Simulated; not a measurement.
The system is EuCd2As2, space group P-3m1.

```xyz
5
Lattice="4.4704 0.0000 0.0000 -2.2352 3.8715 0.0000 0.0000 0.0000 7.2776" Properties=species:S:1:pos:R:3 pbc="T T T"
Eu    0.0000    0.0000    0.0000
Cd    2.2352    1.2905    2.6581
Cd    0.0000    2.5810    4.6195
As    2.2352    1.2905    5.4999
As    0.0000    2.5810    1.7776
```

Method: PBEsol with U = 6 eV on Eu f; plane-wave spin-polarised DFT, collinear, default PAW files, self-consistent single point. Settings: cutoff 420 eV, 10×10×6 k-mesh, Fermi-Dirac occupations, smearing width 0.05 eV, search for lower states off, initial order ferro +, supercell matrix ([1, 0, 0], [0, 1, 0], [0, 0, 1]), start orbitals atoms, PAW set soft 2, starting moments 7 0 0 0 0 μB. The run is spin-polarised. Functional: PBEsol with U = 6 eV on Eu f. The cell is a computed entry of a database, at its computed volume; whether it is the phase that this substance takes at low temperature was not checked, so the results belong to this structure alone. The program's own search for lower states was off in the run that this rests on. The 4f shell is half filled, so it carries no orbital moment to first order.

Question: What does the calculation give for the site moment?

By Hund's rule a half-filled 4f shell holds seven parallel spins, so Eu carries about 7 μB. The site moments add up to 6.85 μB, near the cell's 7.00 μB; the rest lies between the atoms. Symmetry leaves 3 kinds of site among the 5 atoms, and equivalent atoms carry values of equal size. Of the site moment by atom, the largest in size is 6.91 μB, on Eu1.

Site moment by atom:

```tsv
atom	site moment (μB)
Eu1	6.91
Cd2	0.00
Cd3	0.00
As4	-0.03
As5	-0.03
```

Measured cost: 30 s on 4 threads of Arm Neoverse V1, shared host (SCF, PBEsol+U, spin-polarised, EuCd2As2, 5 atoms, k-mesh 10×10×6, cutoff 420 eV).

[Logs and program files are shortened in this print: banners, set-up blocks, solver, clock and traceback lines can be left out without a mark of their own.]

[Logs are printed without paths, hosts, clocks, repeated set-up lines and the standing remarks that a program may print on its own settings, such as how far it seeks lower states.]

[Hosts, paths, dates, database ids (printed as entryN), source tags and the programs' standing remarks are cut or masked in the printed files.]

[Where a cell is said to come from a database of computed structures, the database is the Materials Project.]
